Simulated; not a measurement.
# Bilayer SrPb2N2: surface electronic structure, part 3 of 3

Aim: the bands that angle-resolved photoemission would see on bilayer SrPb2N2, and the vacuum level. Spin–orbit coupling is left out of the bands unless a step names it.

DFT, LDA, plane-wave PAW, default files, scalar-relativistic.

So far, gap on the k-mesh (eV): step 2 (the crystal that the slab is cut from) 0.333.

### Step 4. Layer-resolved bands, DOS and potential (continued)

Regions along c: top from 20.2 to 26.2 Å, middle from 13.1 to 17.2 Å.

States with weight above 0.08 nearest the zero at K of the zone, within the window kept, -7.6 to 5.0 eV (levels that the program groups as degenerate share a row):

```
E (eV)  weight, total  weight, top  weight, middle
 -3.20           1.00         0.32            0.15
 -3.00           1.00         0.19            0.18
 -2.49           2.00         0.04            0.74
 -2.28           2.00         0.80            0.03
 -1.30           2.00         0.23            0.59
 -1.19           2.00         0.69            0.17
  1.50           1.00         0.01            0.59
  2.39           1.00         0.47            0.01
  2.43           1.00         0.47            0.01
  3.22           2.00         0.25            0.69
```

States with weight above 0.08 nearest the zero at Γ of the zone, within the window kept, -7.6 to 5.0 eV (levels that the program groups as degenerate share a row):

```
E (eV)  weight, total  weight, top  weight, middle
 -1.60           1.00         0.22            0.07
 -1.55           2.00         0.44            0.07
 -1.55           2.00         0.45            0.06
 -0.92           2.00         0.49            0.08
 -0.91           2.00         0.48            0.08
 -0.63           1.00         0.24            0.16
 -0.03           1.00         0.22            0.11
  0.74           1.00         0.20            0.19
  1.29           1.00         0.43            0.02
  1.47           1.00         0.31            0.10
```

States with weight above 0.08 nearest the zero at M of the zone, within the window kept, -7.6 to 5.0 eV (levels that the program groups as degenerate share a row):

```
E (eV)  weight, total  weight, top  weight, middle
 -2.25           1.00         0.25            0.06
 -1.76           1.00         0.19            0.17
 -1.73           1.00         0.27            0.08
 -1.68           1.00         0.22            0.08
 -1.63           1.00         0.21            0.22
 -0.81           1.00         0.23            0.24
 -0.76           1.00         0.26            0.15
  1.15           1.00         0.04            0.38
  1.55           1.00         0.43            0.01
  1.60           1.00         0.41            0.03
```

The largest force component on a free atom is 0.122 eV/Å. The relaxation held a dispersion term that this run leaves out, so the two needn't agree; the term doesn't enter the levels.

### Step 5. Constant-energy maps

Analysers record intensity over the zone at fixed energy, so the same weights are taken on a square grid of wave vectors.

input.yaml reads:

```yaml
crystal:
  lattice:
    - [3.5824279516, 0.0, 0.0]
    - [-1.7912139758, 3.1024736133, 0.0]
    - [0.0, 0.0, 30.2923229587]
  atoms:
    - { symbol: Pb, position: [0.3333333333, 0.6666666667, 0.7341128038] }
    - { symbol: "N", position: [0.6666666667, 0.3333333333, 0.6931389524] }
    - { symbol: Sr, position: [0.0, 0.0, 0.6419047621] }
    - { symbol: "N", position: [0.3333333333, 0.6666666667, 0.5907868269] }
    - { symbol: Pb, position: [0.6666666667, 0.3333333333, 0.5500399294] }
    - { symbol: Pb, position: [0.3333333333, 0.6666666667, 0.4499600706] }
    - { symbol: "N", position: [0.6666666667, 0.3333333333, 0.4092131731] }
    - { symbol: Sr, position: [0.0, 0.0, 0.3580952379] }
    - { symbol: "N", position: [0.3333333333, 0.6666666667, 0.3068610476] }
    - { symbol: Pb, position: [0.6666666667, 0.3333333333, 0.2658871962] }
kpoints:
  mp_grid: { grid: [12, 12, 1] }
scf:
  occupations: { method: fermi_dirac, width: 0.02 }
  n_extra_bands: 12
hamiltonian:
  xc: lda
  pseudopotentials: { kind: paw }
output:
  forces: true
  write_potential: true
  volumetric_format: []
  eigenstates:
    kpoints:
      - [0.2838776, -0.262119, 0.0]
      - [0.3554899, -0.2979251, 0.0]
      - [0.4271021, -0.3337312, 0.0]
      - [0.4987143, -0.3695373, 0.0]
      - [-0.4296734, -0.4053434, 0.0]
      - [-0.3580612, -0.4411496, 0.0]
      # [... 113 more points ...]
      - [-0.0716122, 0.0358061, 0.0]
      - [0.0, 0.0, 0.0]
    e_range: [-3.0, 1.5]
    unfold:
      supercell_matrix: [[1, 0, 0], [0, 1, 0], [0, 0, 1]]
      layers:
        axis: 3
        edges: [0.133841, 0.332478, 0.433409, 0.566591, 0.667522, 0.866159]
```

The run is started by

```bash
> dft run input.yaml --threads 4 --pin off --max-ram 8192MiB --backend cpu --events-out ev --progress --plain --runs-dir out
```

It took 29 s on 4 threads of Intel Xeon at 2.60GHz (Ice Lake), shared host; peak memory 1.5 GiB.

A(k, E = -0.30 eV), top over kx and ky. Zero: valence-band maximum; centre [0, 0, 0]; axes [1, 0, 0], [0, 1, 0].

Values in eV⁻¹, 12 rows by 16 columns, each cell a mean:
```
0.247 0.145 0.069 0.049 0.046 0.050 0.071 0.104 0.104 0.071 0.050 0.046 0.049 0.069 0.145 0.247
0.185 0.102 0.058 0.045 0.042 0.045 0.063 0.090 0.090 0.063 0.045 0.042 0.045 0.058 0.102 0.185
0.266 0.146 0.075 0.055 0.050 0.054 0.082 0.140 0.140 0.082 0.054 0.050 0.055 0.075 0.146 0.266
0.192 0.110 0.092 0.089 0.093 0.100 0.144 0.268 0.268 0.144 0.100 0.093 0.089 0.092 0.110 0.192
0.059 0.063 0.076 0.113 0.241 0.267 0.232 0.272 0.272 0.232 0.267 0.241 0.113 0.076 0.063 0.059
0.044 0.044 0.053 0.089 0.184 0.228 0.304 0.312 0.312 0.304 0.228 0.184 0.089 0.053 0.044 0.044
0.044 0.044 0.053 0.089 0.184 0.228 0.304 0.312 0.312 0.304 0.228 0.184 0.089 0.053 0.044 0.044
0.059 0.063 0.076 0.113 0.241 0.267 0.232 0.272 0.272 0.232 0.267 0.241 0.113 0.076 0.063 0.059
0.192 0.110 0.092 0.089 0.093 0.100 0.144 0.268 0.268 0.144 0.100 0.093 0.089 0.092 0.110 0.192
0.266 0.146 0.075 0.055 0.050 0.054 0.082 0.140 0.140 0.082 0.054 0.050 0.055 0.075 0.146 0.266
0.185 0.102 0.058 0.045 0.042 0.045 0.063 0.090 0.090 0.063 0.045 0.042 0.045 0.058 0.102 0.185
0.247 0.145 0.069 0.049 0.046 0.050 0.071 0.104 0.104 0.071 0.050 0.046 0.049 0.069 0.145 0.247
```
Columns: kx (Å⁻¹) from -1.26 to 1.26; rows upwards: ky (Å⁻¹) from -1.26 to 1.26.

A(k, E = -0.80 eV), top over kx and ky. Zero: valence-band maximum; centre [0, 0, 0]; axes [1, 0, 0], [0, 1, 0].

Values in eV⁻¹, 12 rows by 16 columns, each cell a mean:
```
1.36 1.08 0.82 0.35 0.24 0.31 0.85 0.90 0.90 0.85 0.31 0.24 0.35 0.82 1.08 1.36
1.76 1.15 0.51 0.22 0.18 0.22 0.80 1.21 1.21 0.80 0.22 0.18 0.22 0.51 1.15 1.76
1.23 1.02 0.90 0.54 0.36 0.40 0.92 0.96 0.96 0.92 0.40 0.36 0.54 0.90 1.02 1.23
1.09 0.86 1.19 1.04 0.97 1.13 1.66 1.28 1.28 1.66 1.13 0.97 1.04 1.19 0.86 1.09
0.58 0.81 1.08 0.86 1.05 1.32 1.36 1.06 1.06 1.36 1.32 1.05 0.86 1.08 0.81 0.58
0.21 0.22 0.42 0.94 1.51 1.41 0.86 0.88 0.88 0.86 1.41 1.51 0.94 0.42 0.22 0.21
0.21 0.22 0.42 0.94 1.51 1.41 0.86 0.88 0.88 0.86 1.41 1.51 0.94 0.42 0.22 0.21
0.58 0.81 1.08 0.86 1.05 1.32 1.36 1.06 1.06 1.36 1.32 1.05 0.86 1.08 0.81 0.58
1.09 0.86 1.19 1.04 0.97 1.13 1.66 1.28 1.28 1.66 1.13 0.97 1.04 1.19 0.86 1.09
1.23 1.02 0.90 0.54 0.36 0.40 0.92 0.96 0.96 0.92 0.40 0.36 0.54 0.90 1.02 1.23
1.76 1.15 0.51 0.22 0.18 0.22 0.80 1.21 1.21 0.80 0.22 0.18 0.22 0.51 1.15 1.76
1.36 1.08 0.82 0.35 0.24 0.31 0.85 0.90 0.90 0.85 0.31 0.24 0.35 0.82 1.08 1.36
```
Columns: kx (Å⁻¹) from -1.26 to 1.26; rows upwards: ky (Å⁻¹) from -1.26 to 1.26.

Levels are drawn here with a half width of 0.1 eV, so heights of A(k,E) don't compare between steps with other widths.

In the map at -0.30 eV the intensity peaks 0.63 Å⁻¹ from the map's centre (the map runs past the first zone), and 34 % of the points pass 30 % of that peak; the grid step of 0.13 Å⁻¹ is coarse against sharp contours.

### Step 6. Summary of results

```
ionisation potential          : 4.49 eV
electron affinity (Kohn–Sham) : 3.75 eV
```

What this shows: The valence top of bilayer SrPb2N2 lies 4.49 eV below the vacuum and the lowest empty level 3.75 eV. The gap on the path is indirect, from a point between K and Γ to Γ. The scalar-relativistic gap is 0.41 eV wider than in the crystal as given, the usual direction, since the bands that disperse along the stacking narrow in few sheets; relaxation of the sheet may add to it. At 21.2 eV the valence spectrum has its highest listed peaks within 10.4 eV at 1.2 eV (N 2p) and 2.0 eV (N 2p). At 1486.7 eV the valence spectrum has its highest listed peaks within 13 eV at 1.1 eV (mixed, Pb 6p leading), 7.5 eV (Pb 6s) and 12.4 eV (mixed, Pb 5d leading), and the deeper Pb 5d line at 16.2 eV is higher still (without the spin–orbit splitting that a measurement shows). The shell named is the one with most of the intensity, cross sections included, not always the one with most states there. The structure comes from a computed Materials Project entry, not from a measurement. The in-plane lattice is the parent's, not this functional's own, and band edges are sensitive to such strain. Semilocal functionals put filled localised shells such as Pb 5d too near the top of the filled states. Spin–orbit coupling is left out, which matters for the heavy atoms here. The affinity uses the Kohn–Sham gap, which is too small, so the true affinity is lower and the true ionisation potential usually higher.

[Logs are printed without paths, hosts, clocks, repeated set-up lines and the standing remarks that a program may print on its own settings, such as how far it seeks lower states.]

[Hosts, paths, dates, database ids (printed as entryN), source tags and the programs' standing remarks are cut or masked in the printed files.]

[Maps of the electrostatic potential energy from the program leave out the sawtooth potential of an applied field or a dipole correction, so their vacuum need not be flat; work functions include it.]
